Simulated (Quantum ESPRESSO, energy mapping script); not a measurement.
# KTiS2: energy mapping under PBE+U (3.3 eV), QE, GBRV, part 2 of 2

How strongly do the moments of KTiS2 couple under PBE+U (3.3 eV), QE, GBRV? The plan is to run several orders and fit a Heisenberg model.

PBE with U = 3.3 eV on Ti d, ortho-atomic projectors; plane waves, U on orthogonalised atomic orbitals unless named otherwise, collinear spin, no spin–orbit coupling.

So far. Step 3 (Order 1: parallel, cell A of 8 atoms): The run ends ferromagnetic.

**4. Compensated +− start in cell A (8 atoms)**

Level of this step: PBE with U = 3.3 eV on Ti d, ortho-atomic projectors, GBRV potentials (Quantum ESPRESSO).

Reversing part of the moments probes the couplings between the two sets.

File pw.in:

```
&control
  calculation = 'scf'
  prefix = 'pw'
  outdir = './tmp/'
  pseudo_dir = './pseudo/'
  verbosity = 'low'
/
&system
  ibrav = 0
  nat = 8
  ntyp = 4
  ecutwfc = 45
  ecutrho = 360
  nbnd = 46
  occupations = 'smearing'
  smearing = 'fd'
  degauss = 0.00367493
  nspin = 2
  starting_magnetization(1) = 0.0833
  starting_magnetization(2) = -0.0833
/
&electrons
  conv_thr = 2.0e-08
  electron_maxstep = 120
  mixing_beta = 0.3
  mixing_mode = 'plain'
/
ATOMIC_SPECIES
  Ti1 47.8670 Ti.upf
  Ti2 47.8670 Ti.upf
  K 39.0983 K.upf
  S 32.0600 S.upf
CELL_PARAMETERS angstrom
  -3.66255590 0.00000000 0.00000000
  0.00000000 6.34373291 0.00000000
  1.83127795 -1.05728882 -7.29687015
ATOMIC_POSITIONS crystal
  Ti1 0.00000000 0.00000000 0.00000000
  Ti2 0.50000000 0.50000000 0.00000000
  K 0.25000000 0.75000000 0.50000000
  K 0.75000000 0.25000000 0.50000000
  S 0.90578900 0.63526300 0.81157800
  S 0.40578900 0.13526300 0.81157800
  S 0.59421100 0.86473700 0.18842200
  S 0.09421100 0.36473700 0.18842200
K_POINTS automatic
  8 5 8 0 0 0
HUBBARD {ortho-atomic}
U Ti1-3d 3.3
U Ti2-3d 3.3
```

Command:

```bash
OMP_NUM_THREADS=1 mpirun -n 4 pw.x -nk 4 -in pw.in > pw.out
```

The program printed:

```text
Program PWSCF v.7.5 starts
[...]
unit-cell volume          =    1144.0957 (a.u.)^3
     number of atoms/cell      =            8
[...]
number of electrons       =        66.00
     number of Kohn-Sham states=           46
     kinetic-energy cutoff     =      45.0000  Ry
     charge density cutoff     =     360.0000  Ry
     scf convergence threshold =      2.0E-08
[...]
Exchange-correlation=  SLA  PW   PBX  PBC
[...]
Hubbard projectors: ortho-atomic
     Hubbard parameters of DFT+U (Dudarev formulation) in eV:
[...]
atomic species   magnetization
[...]
4 Sym. Ops., with inversion, found
[...]
number of k points=    93  Fermi-Dirac smearing, width (Ry)=  0.0037
[...]
Number of occupied Hubbard levels =    2.0000
     Atomic wfc used for Hubbard projectors are orthogonalized
[...]
iteration #  1     ecut=    45.00 Ry     beta= 0.30
[...]
Number of occupied Hubbard levels =    3.6739
[...]
total energy              =    -449.11261296 Ry
     estimated scf accuracy    <       1.02627834 Ry
     total magnetization       =     0.01 Bohr mag/cell
     absolute magnetization    =     1.64 Bohr mag/cell
     iteration #  2     ecut=    45.00 Ry     beta= 0.30
[...]
total energy              =    -449.19775096 Ry
     estimated scf accuracy    <       0.23095109 Ry
     total magnetization       =    -0.01 Bohr mag/cell
     absolute magnetization    =     1.96 Bohr mag/cell
     iteration #  3     ecut=    45.00 Ry     beta= 0.30
[...]
total energy              =    -449.26577152 Ry
     estimated scf accuracy    <       0.07815656 Ry
     total magnetization       =     0.09 Bohr mag/cell
     absolute magnetization    =     1.87 Bohr mag/cell
[...]
total energy              =    -449.34986944 Ry
     estimated scf accuracy    <       0.00015453 Ry
     total magnetization       =    -0.00 Bohr mag/cell
     absolute magnetization    =     2.18 Bohr mag/cell
     iteration # 77     ecut=    45.00 Ry     beta= 0.30
[...]
total energy              =    -449.34985200 Ry
     estimated scf accuracy    <       0.00008537 Ry
     total magnetization       =    -0.00 Bohr mag/cell
     absolute magnetization    =     2.18 Bohr mag/cell
     iteration # 78     ecut=    45.00 Ry     beta= 0.30
```

The job ended after 36 min (4 MPI ranks of Arm Neoverse V2, shared host; peak memory 1.9 GiB).

The run was stopped unfinished when the time set aside for it ran out, so what it printed is not taken as a result.

**5. Parallel start in cell B (12 atoms)**

The parallel order again, as the reference for this cell.

File pw.in:

```
&control
  calculation = 'scf'
  prefix = 'pw'
  outdir = './tmp/'
  pseudo_dir = './pseudo/'
  verbosity = 'low'
/
&system
  ibrav = 0
  nat = 12
  ntyp = 3
  ecutwfc = 45
  ecutrho = 360
  nbnd = 68
  occupations = 'smearing'
  smearing = 'fd'
  degauss = 0.00367493
  nspin = 2
  starting_magnetization(1) = 0.0833
/
&electrons
  conv_thr = 3.0e-08
  electron_maxstep = 120
  mixing_beta = 0.3
  mixing_mode = 'plain'
/
ATOMIC_SPECIES
  Ti 47.8670 Ti.upf
  K 39.0983 K.upf
  S 32.0600 S.upf
CELL_PARAMETERS angstrom
  -5.49383385 -3.17186645 0.00000000
  -5.49383385 3.17186645 0.00000000
  -1.83127795 -1.05728882 -7.29687015
ATOMIC_POSITIONS crystal
  Ti 0.66666667 0.66666667 0.00000000
  Ti 0.33333333 0.33333333 0.00000000
  Ti 0.00000000 0.00000000 0.00000000
  K 0.16666667 0.66666667 0.50000000
  K 0.83333333 0.33333333 0.50000000
  K 0.50000000 0.00000000 0.50000000
  S 0.39614067 0.66666667 0.81157800
  S 0.06280733 0.33333333 0.81157800
  S 0.72947400 0.00000000 0.81157800
  S 0.93719267 0.66666667 0.18842200
  S 0.60385933 0.33333333 0.18842200
  S 0.27052600 0.00000000 0.18842200
K_POINTS automatic
  6 6 4 0 0 0
HUBBARD {ortho-atomic}
U Ti-3d 3.3
```

The program printed:

```text
Program PWSCF v.7.5 starts
[...]
unit-cell volume          =    1716.1436 (a.u.)^3
     number of atoms/cell      =           12
[...]
number of electrons       =        99.00
     number of Kohn-Sham states=           68
     kinetic-energy cutoff     =      45.0000  Ry
     charge density cutoff     =     360.0000  Ry
     scf convergence threshold =      3.0E-08
[...]
Exchange-correlation=  SLA  PW   PBX  PBC
[...]
total energy              =    -673.92790976 Ry
     estimated scf accuracy    <       0.00000013 Ry
     total magnetization       =     3.00 Bohr mag/cell
     absolute magnetization    =     3.88 Bohr mag/cell
     iteration # 77     ecut=    45.00 Ry     beta= 0.30
[...]
total energy              =    -673.92790977 Ry
     estimated scf accuracy    <       0.00000013 Ry
     total magnetization       =     3.00 Bohr mag/cell
     absolute magnetization    =     3.88 Bohr mag/cell
     iteration # 78     ecut=    45.00 Ry     beta= 0.30
```

Wall time 36 min (4 MPI ranks); peak memory 2.4 GiB.

The run was stopped unfinished when the time set aside for it ran out, so what it printed is not taken as a result.

**6. Parallel start in cell C (12 atoms)**

The parallel order again, as the reference for this cell.

File pw.in:

```
&control
  calculation = 'scf'
  prefix = 'pw'
  outdir = './tmp/'
  pseudo_dir = './pseudo/'
  verbosity = 'low'
/
&system
  ibrav = 0
  nat = 12
  ntyp = 3
  ecutwfc = 45
  ecutrho = 360
  nbnd = 68
  occupations = 'smearing'
  smearing = 'fd'
  degauss = 0.00367493
  nspin = 2
  starting_magnetization(1) = 0.0833
/
&electrons
  conv_thr = 3.0e-08
  electron_maxstep = 120
  mixing_beta = 0.3
  mixing_mode = 'plain'
/
ATOMIC_SPECIES
  Ti 47.8670 Ti.upf
  K 39.0983 K.upf
  S 32.0600 S.upf
CELL_PARAMETERS angstrom
  -3.66255590 0.00000000 0.00000000
  -1.83127795 1.05728882 7.29687015
  -1.83127795 9.51559936 0.00000000
ATOMIC_POSITIONS crystal
  Ti 0.00000000 0.00000000 0.00000000
  Ti 0.33333333 0.00000000 0.33333333
  Ti 0.66666667 0.00000000 0.66666667
  K 0.33333333 0.50000000 0.83333333
  K 0.66666667 0.50000000 0.16666667
  K 0.00000000 0.50000000 0.50000000
  S 0.02736800 0.18842200 0.75684200
  S 0.36070133 0.18842200 0.09017533
  S 0.69403467 0.18842200 0.42350867
  S 0.63929867 0.81157800 0.90982467
  S 0.97263200 0.81157800 0.24315800
  S 0.30596533 0.81157800 0.57649133
K_POINTS automatic
  8 8 8 0 0 0
HUBBARD {ortho-atomic}
U Ti-3d 3.3
```

The program printed:

```text
Program PWSCF v.7.5 starts
[...]
unit-cell volume          =    1716.1436 (a.u.)^3
     number of atoms/cell      =           12
[...]
number of electrons       =        99.00
     number of Kohn-Sham states=           68
     kinetic-energy cutoff     =      45.0000  Ry
     charge density cutoff     =     360.0000  Ry
     scf convergence threshold =      3.0E-08
[...]
Exchange-correlation=  SLA  PW   PBX  PBC
[...]
total energy              =    -673.91480825 Ry
     estimated scf accuracy    <       0.09186301 Ry
     total magnetization       =     3.00 Bohr mag/cell
     absolute magnetization    =     3.52 Bohr mag/cell
     iteration #  4     ecut=    45.00 Ry     beta= 0.30
[...]
total energy              =    -673.92133712 Ry
     estimated scf accuracy    <       0.02696081 Ry
     total magnetization       =     3.00 Bohr mag/cell
     absolute magnetization    =     3.66 Bohr mag/cell
     iteration #  5     ecut=    45.00 Ry     beta= 0.30
```

Run time: 8.2 min. Hardware: 4 MPI ranks; peak memory 4.6 GiB.

The run was stopped unfinished when the time set aside for it ran out, so what it printed is not taken as a result.

**7. Mapping onto a Heisenberg model**

Each energy difference is a sum of couplings weighted by the pairs that the order reverses. A few near shells are fitted to the differences by least squares. Energies are those extrapolated to zero occupation width, not the free energies F.

Energies from the parallel order of the same cell:

```csv
order,atoms,energy (meV a magnetic atom),moments (μB),moments kept as typed
parallel in cell A,8,0.00,0.85,yes
```

No pair of orders in one cell converged with its signs kept, so no coupling can be fitted.

**8. Outcome**

| Quantity | Value |
| --- | --- |
| couplings | not obtained |

In words: Too few runs finished in the time allowed to form a difference.

[Logs and program files are shortened in this print: banners, set-up blocks, solver, clock and traceback lines can be left out without a mark of their own.]

[Logs are printed without paths, hosts, clocks, repeated set-up lines and the standing remarks that a program may print on its own settings, such as how far it seeks lower states.]

[Hosts, paths, dates, database ids (printed as entryN), source tags and the programs' standing remarks are cut or masked in the printed files.]

[Where a cell is said to come from a database of computed structures, the database is the Materials Project.]
